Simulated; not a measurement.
# The (110) face of bcc V (6-atom slab): surface electronic structure

How far below the vacuum do the levels of the (110) face of bcc V (6-atom slab) lie, and where along the normal do they sit?

Program: an electronic-structure code. Level of theory: DFT, PBE, plane-wave PAW, default files, scalar-relativistic. Results are calculated unless marked as measured.

## 1. The structure

Symmetry: Im-3m, No. 229, cubic system. Conventional cell: a = 3.029 Å, b = 3.029 Å, c = 3.029 Å, α = 90.00°, β = 90.00°, γ = 90.00°. V has 8 V at 2.62 Å nearest.

## 2. The crystal that the slab is cut from

The crystal itself, as given and without relaxation, is the reference for what the surface changes.

input.yaml

```yaml
crystal:
  lattice:
    - [-1.51435, 1.51435, 1.51435]
    - [1.51435, -1.51435, 1.51435]
    - [1.51435, 1.51435, -1.51435]
  atoms:
    - { symbol: V, position: [0.0, 0.0, 0.0], spin: 2.0 }
magnetization:
  spin_polarized: true
kpoints:
  mp_grid: { grid: [18, 18, 18] }
scf:
  occupations: { method: fermi_dirac, width: 0.05 }
  n_extra_bands: 12
hamiltonian:
  xc: pbe
  pseudopotentials: { kind: paw }
output:
  forces: true
  stress: true
  efg: { contact_densities: true }
  dos:
    projected: true
    de: 0.05
    e_range: [-30, 12]
    nscf_kmesh: { grid: [26, 26, 26] }
```

Launch:

```bash
$ dft run input.yaml --threads 4 --pin off --max-ram 12288MiB --backend cpu --events-out ev --progress --plain --runs-dir out
```

Numbers of over 12 decimals in the logs are rounded to 6 here.

The program printed:

```text
scf.n_extra_bands = 12 over 7 filled bands (N_el = 13.0): the run solves 19 bands
Engine: dft, aarch64-unknown-linux-gnu
Pseudopotentials: kind: paw
Pseudopotential: V, paw, valence charge 13, recommended cutoff 420 eV (normal), V.paw
Functional definition: PBE
  parameter kappa = 0.804
  parameter beta = 0.066725
  exchange = pbe_x(kappa = kappa, mu = beta*pi^2/3)
  correlation = pbe_c(beta = beta)
Crystal: 1 atoms, lattice volume = 13.891 Å³
Basis set: ecut = 420 eV, 249 PW (Γ), exchange–correlation on 36×36×36 points (8 copies of the dense FFT grid, shifted against one another)
Bands: 19, of which v1, the nominal top of the filled ones, is band 7 counted from 1 (6 counted from 0)
Symmetry: 48 space group operations
Space group: Im-3m (ITA 229), of the structure as read, at distance tolerance 2.4e-5 Å
Magnetic group: BNS 229.140 (UNI 1642), of the structure as read, at distance tolerance 2.4e-5 Å
k-points: 195 of 5832
Non-local potential: V, projectors of the file, l = 0: 3, l = 1: 2, l = 2: 3, l = 3: 1
PAW form: soft (Blöchl's): semilocal exchange-correlation on the pseudo side does not see the compensation charge
PAW one-centre angular grid: V, 590 points (default); XC on 64 Gauss nodes
Initial density: superposition of atomic densities (chi_scale 0.1, normalization cell)
Starting moments: Σ|m| = 2 μB on 1 of 1 site
Initial wavefunctions: pseudopotential atomic-orbital guess
Functional: x = pbe(κ = 0.804, μ = 0.219515), c = pbe(β = 0.066725)
SCF iter   1: F=—  HF=-2913.635210 eV  |F-HF|=—  |Δ(HF+E_count)|=         —  Δρ=1.86e-1 (↑1.86e-1 ↓8.34e-2)  dr2=1.89e0  dr2_m=2.18e0  M=0.326 μB ∫|m|=0.326 μB  β_m=0.30  ethr=3.10e-3  ⟨swp⟩=5.0  Hψ=29667  notcnv=0  defer=372
Mixer restart at iter 1: flushing history
preconditioner: auto → none  [metal: Δε(μ)=0.004 eV  Ē_g=20.804 eV  σ=0.050 eV  W_gap=0.02  n_scr=0 (ndim 8)  ℏωp=22.3 eV  f_vac=0.000  D(μ)=1.38/eV (n_scr^D=18)]
SCF iter   2: F=—  HF=-2912.319813 eV  |F-HF|=—  |Δ(HF+E_count)|=    1.32e0  Δρ=9.18e-2 (↑9.18e-2 ↓8.11e-2)  dr2=6.15e-2  dr2_m=9.36e-1  M=0.392 μB ∫|m|=0.392 μB  β_m=0.43  ethr=3.10e-3  ⟨swp⟩=3.0  Hψ=15700  notcnv=0  defer=2100
SCF iter   3: F=—  HF=-2912.323925 eV  |F-HF|=—  |Δ(HF+E_count)|=   4.11e-3  Δρ=4.08e-2 (↑3.83e-2 ↓4.08e-2)  dr2=1.82e-3  dr2_m=1.98e-1  M=0.311 μB ∫|m|=0.311 μB  β_m=0.59  ethr=4.73e-4  ⟨swp⟩=2.0  Hψ=10188  notcnv=0  defer=2100
SCF iter   4: F=—  HF=-2912.407858 eV  |F-HF|=—  |Δ(HF+E_count)|=   8.39e-2  Δρ=6.02e-3 (↑5.55e-3 ↓6.02e-3)  dr2=1.92e-3  dr2_m=3.62e-3  M=0.149 μB ∫|m|=0.149 μB  β_m=0.79  ethr=1.40e-5  ⟨swp⟩=2.0  Hψ=12720  notcnv=0  defer=2100
SCF iter   5: F=—  HF=-2912.409677 eV  |F-HF|=—  |Δ(HF+E_count)|=   1.82e-3  Δρ=1.50e-3 (↑1.50e-3 ↓1.13e-3)  dr2=3.41e-4  dr2_m=1.32e-4  M=0.050 μB ∫|m|=0.050 μB  β_m=0.90  ethr=1.40e-5  ⟨swp⟩=2.2  Hψ=9788  notcnv=0  defer=2092
SCF iter   6: F=—  HF=-2912.410486 eV  |F-HF|=—  |Δ(HF+E_count)|=   8.09e-4  Δρ=1.77e-3 (↑1.77e-3 ↓9.39e-4)  dr2=1.54e-4  dr2_m=2.14e-4  M=0.032 μB ∫|m|=0.032 μB  β_m=0.95  ethr=2.62e-6  ⟨swp⟩=2.0  Hψ=8862  notcnv=0  defer=2092
SCF iter   7: F=—  HF=-2912.410594 eV  |F-HF|=—  |Δ(HF+E_count)|=   1.08e-4  Δρ=2.05e-4 (↑2.05e-4 ↓4.48e-5)  dr2=6.87e-6  dr2_m=1.17e-6  M=0.001 μB ∫|m|=0.001 μB  β_m=0.97  ethr=1.19e-6  ⟨swp⟩=2.7  Hψ=9912  notcnv=0  defer=2097
SCF iter   8: F=—  HF=-2912.410599 eV  |F-HF|=—  |Δ(HF+E_count)|=   4.67e-6  Δρ=4.44e-5 (↑4.44e-5 ↓9.08e-6)  dr2=3.62e-7  dr2_m=4.32e-8  M=-0.000 μB ∫|m|=0.000 μB  β_m=0.99  ethr=5.29e-8  ⟨swp⟩=1.3  Hψ=7799  notcnv=0  defer=2097
SCF iter   9: F=—  HF=-2912.410599 eV  |F-HF|=—  |Δ(HF+E_count)|=   8.48e-8  Δρ=2.94e-6 (↑1.39e-6 ↓2.94e-6)  dr2=2.49e-9  dr2_m=8.93e-11  M=-0.000 μB ∫|m|=0.000 μB  β_m=0.99  ethr=2.79e-9  ⟨swp⟩=1.9  Hψ=8720  notcnv=0  defer=2097
SCF iter  10: F=—  HF=-2912.410599 eV  |F-HF|=—  |Δ(HF+E_count)|=   1.00e-9  Δρ=6.01e-7 (↑5.91e-7 ↓6.01e-7)  dr2=1.05e-10  dr2_m=1.36e-11  M=-0.000 μB ∫|m|=0.000 μB  β_m=0.99  ethr=1.92e-11  ⟨swp⟩=5.1  Hψ=33079  notcnv=0
SCF iter  11: F=-2912.410599 eV  HF=-2912.410599 eV  |F-HF|=1.55e-11  |Δ(HF+E_count)|=  2.18e-11  Δρ=2.44e-7 (↑2.44e-7 ↓1.84e-7)  dr2=2.20e-11  dr2_m=7.29e-13  M=-0.000 μB ∫|m|=0.000 μB  ethr=1.00e-12  ⟨swp⟩=2.0  Hψ=11463  notcnv=0
SCF 1 converged in 11 iterations: F = -2912.410599 eV  dr2 = 2.20e-11
  greatest PAW one-centre occupation: 1.000 electrons in one spin orbital (limit 2), on the V atom at site 0 (counted from 0), in its partial waves of l = 0
WARN: the starting moments were not kept: the SCF closed with an absolute magnetisation of 3.3e-6 μB, where they sum to 2 μB in size (1 site). That is at most 0.1 of that sum. Measured as dr2_m measures the in/out step, that magnetisation stands 4.9e-12 eV from none, at or under the dr2_threshold of 1.0e-7 eV: it is no larger than a step whose dr2_m would equal this threshold. The system may hold no moment; this SCF  [...]
NSCF: frozen V_eff on 511 k-points
SCF converged after 11 iterations
Magnetization: -0.0000 μB (6.5000 up, 6.5000 down)
Absolute magnetization: 0.0000 μB (∫|ρ↑−ρ↓|, with the PAW one-centre terms)
Spin contamination: 0.0000 ħ² per cell (⟨S²⟩ above its minimum at these occupations)
Per-site moments (μB) at R_I (Å): [(-2.5039625115641186e-6, 1.081959)]
Free energy (F): -2912.410599 eV
Harris-Foulkes:  -2912.410599 eV  (|F-HF|=1.55e-11)
Internal energy: -2912.395339 eV  (E = F + TS)
E sigma→0 (E₀):  -2912.402969 eV
Entropy (-TS):   -0.015260 eV (-15.260 meV/atom)
Fermi energy:    15.953509 eV
--- Per-component energies (eV) ---
  E_band       = -152.166483
  E_kinetic    = 335.564042
  E_local      = -915.357111  (includes V_loc(G=0)·N_el)
  E_nonlocal   = -45.722701
  E_hartree    = 417.936356
  E_xc         = -130.233664
  E_vxc        = -165.080935  (∫ρ·V_xc dr)
  E_paw        = -1112.532714  (= ΣΔE_a)
  E_vpaw       = -197.442557  (= ΣTr[D̂ρ^β])
  E_aug_tail   = 0.000257  (compensation charges beyond the density's cutoff)
  E_ewald      = -1462.049804
  E_smearing   = -0.015260  (= −TS)
  E_closure    = -0.000000  (closes the sum)
  Σ components = -2912.410599   (vs F -2912.410599, Δ=0.00e0)
--- Forces (eV/Å), atoms counted from 1 ---
  atom   1  V     -0.00000000     0.00000000     0.00000000
  max |Σ_I F_I| component: 6.37e-32 eV/Å
--- Stress (GPa, compression-positive) ---
       -5.495961      -0.000000       0.000000
       -0.000000      -5.495961       0.000000
        0.000000       0.000000      -5.495961
  P = ⅓ Tr σ = -5.4960 GPa (-54.960 kbar)
--- PAW observables at the nuclei: V_zz in 10²¹ V/m², potentials from the cell's mean, atoms counted from 1 ---
  atom   1  V  V_zz =    -0.000000   η = 0.0000   by run symmetry: forbidden
            electrostatic potential = -2697.179422 V   contact ρ = 66011.457018 e/Å³   contact ρ_s (e/Å³): all electrons -0.000001, valence -0.000004
--- Band table (eV; the first three rows and the last of 390) ---
  k-point 0 ↑: bands = [... 3 lower, -21.1259, 9.4218, 16.3556, 16.3556, 16.3556, 18.2941, 18.2941, 36.2375, ... 8 higher]
  k-point 1 ↑: bands = [... 3 lower, -21.1261, 9.5432, 16.3046, 16.3453, 16.4413, 18.2351, 18.2975, 35.9813, ... 8 higher]
  k-point 2 ↑: bands = [... 3 lower, -21.1265, 9.8979, 16.1606, 16.2981, 16.6931, 18.0978, 18.3095, 35.2388, ... 8 higher]
  k-point 194 ↓: bands = [... 3 lower, -21.6877, 13.0895, 13.0895, 19.5359, 19.5359, 19.5359, 25.8696, 25.8696, ... 8 higher]
```

Elapsed: 4.1 s, on 4 threads of Arm Neoverse V2, shared host; peak memory 0.39 GiB; 14 s of CPU time.

This step gave:

* free energy: -2912.4106 eV
* energy at zero smearing: -2912.4030 eV
* smearing term TS: 0.01526 eV
* Fermi energy: 15.95 eV
* symmetry operations: 48
* pressure: -5.496 GPa
* zero of energy: Fermi level
* share of occupied states in no projected shell: 0.0282 of the occupied states in the window
* DOS at the Fermi level: 1.877 states/eV/cell

The DOS has structure finer than the step of the table below, so its rows give means over 0.5 eV, whole bins alone (the curve runs from -7.97 to 11.9 eV). Peaks (eV: height): total -2.17: 1.83, -1.07: 2.79, -0.17: 2.54, 2.73: 4.95; V 3d -2.17: 1.54, -1.07: 2.68, 2.73: 4.87; V 4s -2.98: 0.288, -0.17: 0.200, 4.83: 0.117, 9.82: 0.771; V 4p* -0.17: 0.142, 6.83: 0.127.

* holds the states left over by the projection beside any projected weight of its own. DOS against E, zero at the Fermi level; means over each step; values in states/eV/cell:

| E (eV) | total | V 3d | V 4s | V 4p* |
| --- | --- | --- | --- | --- |
| -7.0 | 0 | 0 | 0 | 0 |
| -6.5 | 0.0133 | 7.4e-6 | 0.0132 | 1.1e-4 |
| -6.0 | 0.0545 | 2.4e-4 | 0.0534 | 8.7e-4 |
| -5.5 | 0.0836 | 0.00135 | 0.0802 | 0.00206 |
| -5.0 | 0.113 | 0.00447 | 0.105 | 0.00351 |
| -4.5 | 0.147 | 0.0119 | 0.130 | 0.00516 |
| -4.0 | 0.197 | 0.0297 | 0.160 | 0.00705 |
| -3.5 | 0.291 | 0.0822 | 0.200 | 0.00949 |
| -3.0 | 0.708 | 0.426 | 0.268 | 0.0139 |
| -2.5 | 1.16 | 0.895 | 0.240 | 0.0233 |
| -2.0 | 1.25 | 1.08 | 0.139 | 0.0326 |
| -1.5 | 0.710 | 0.658 | 0.0241 | 0.0276 |
| -1.0 | 2.18 | 2.08 | 0.0251 | 0.0748 |
| -0.5 | 1.99 | 1.79 | 0.0929 | 0.104 |
| 0.0 | 1.92 | 1.68 | 0.134 | 0.111 |
| 0.5 | 0.745 | 0.626 | 0.0466 | 0.0722 |
| 1.0 | 0.546 | 0.479 | 0.0168 | 0.0504 |
| 1.5 | 1.11 | 1.08 | 0.00943 | 0.0207 |
| 2.0 | 2.06 | 2.03 | 0.0116 | 0.0150 |
| 2.5 | 2.97 | 2.93 | 0.0209 | 0.0129 |
| 3.0 | 1.97 | 1.85 | 0.0801 | 0.0317 |
| 3.5 | 1.07 | 0.952 | 0.0864 | 0.0265 |
| 4.0 | 0.467 | 0.333 | 0.103 | 0.0312 |
| 4.5 | 0.381 | 0.206 | 0.114 | 0.0603 |
| 5.0 | 0.347 | 0.148 | 0.115 | 0.0832 |
| 5.5 | 0.317 | 0.107 | 0.107 | 0.102 |
| 6.0 | 0.285 | 0.0755 | 0.0929 | 0.117 |
| 6.5 | 0.252 | 0.0518 | 0.0751 | 0.125 |
| 7.0 | 0.216 | 0.0343 | 0.0564 | 0.125 |
| 7.5 | 0.177 | 0.0215 | 0.0390 | 0.117 |
| 8.0 | 0.137 | 0.0125 | 0.0249 | 0.0992 |
| 8.5 | 0.0856 | 0.00546 | 0.0145 | 0.0657 |
| 9.0 | 0.0528 | 0.00229 | 0.00804 | 0.0424 |
| 9.5 | 0.228 | 0.0178 | 0.106 | 0.105 |
| 10.0 | 0.781 | 0.0613 | 0.425 | 0.295 |
| 10.5 | 0.474 | 0.0272 | 0.156 | 0.290 |
| 11.0 | 0.526 | 0.0228 | 0.168 | 0.336 |
| 11.5 | 0.503 | 0.0175 | 0.110 | 0.376 |

Maxima picked by a test of local sharpness, so broad peaks and shoulders can be missing; peaks within 0.45 eV of a curve's cut are left out. Valence peaks, by row:

| photon energy (eV) | binding energy (eV) | height (% of the maximum within 13 eV) | main shell | its share (%) |
| --- | --- | --- | --- | --- |
| 21.2 | 2.1 | 54.6 | V 3d | 99.29 |
| 21.2 | 0.8 | 100 | V 3d | 99.75 |
| 40.8 | 2.1 | 54.57 | V 3d | 99.46 |
| 40.8 | 0.8 | 100 | V 3d | 99.87 |
| 250 | 2.15 | 55.15 | V 3d | 97.86 |
| 250 | 0.8 | 100 | V 3d | 99.39 |
| 1487 | 2.25 | 67.46 | V 3d | 72.91 |
| 1487 | 0.7 | 100 | V 3d | 91.69 |
| 8048 | 2.8 | 100 | V 4s | 94.06 |
| 8048 | 0.3 | 61.19 | V 4s | 71.59 |

Recipe: projected DOS times atomic cross section and asymmetry factor (unpolarised light, 54.7° from the beam), occupied states only, Fermi edge at 300 K, a Lorentzian width of 0.2 eV growing by 0.08 eV per eV of binding energy, and a resolution of 0.45 eV. Curves are cut 10 eV under the photon energy, above any shell that the free atom's threshold puts out of reach, or at the lower edge of the window: 8 eV at 21.2 eV, 8 eV at 40.8 eV, 8 eV at 250 eV, 8 eV at 1486.7 eV and 8 eV at 8047.8 eV. Matrix elements of the solid and inelastic losses aren't modelled, nor non-dipole terms, which matter above 3 keV.

Share of each shell in the spectrum's area (%), by photon energy:

| shell | 21.2 eV | 40.8 eV | 250 eV | 1486.7 eV | 8047.8 eV |
| --- | --- | --- | --- | --- | --- |
| V 4s | 0.7 | 0.6 | 2.2 | 26.3 | 88.5 |
| V 3d | 99.1 | 99.3 | 97.5 | 72.3 | 10.2 |

Cross sections used, in Mb an electron:

| shell | 21.2 eV | 40.8 eV | 250 eV | 1486.7 eV | 8047.8 eV |
| --- | --- | --- | --- | --- | --- |
| V 4s | 0.075 | 0.061 | 0.0062 | 2.5e-4 | 5.5e-6 |
| V 3d | 2.0 | 1.9 | 0.054 | 1.4e-4 | 1.3e-7 |

At this lattice the functional leaves a pressure of -5.5 GPa, which narrows the bands against the functional's own equilibrium. The starting moments died away, so the state found is non-magnetic. At the Fermi level the DOS is 1.88 states/eV a cell, and on the broadened curves V 3d holds 87 % of the total there.

[end of part 1 of 4]

[Logs are printed without paths, hosts, clocks, repeated set-up lines and the standing remarks that a program may print on its own settings, such as how far it seeks lower states.]

[Hosts, paths, dates, database ids (printed as entryN), source tags and the programs' standing remarks are cut or masked in the printed files.]

[Maps of the electrostatic potential energy from the program leave out the sawtooth potential of an applied field or a dipole correction, so their vacuum need not be flat; work functions include it.]
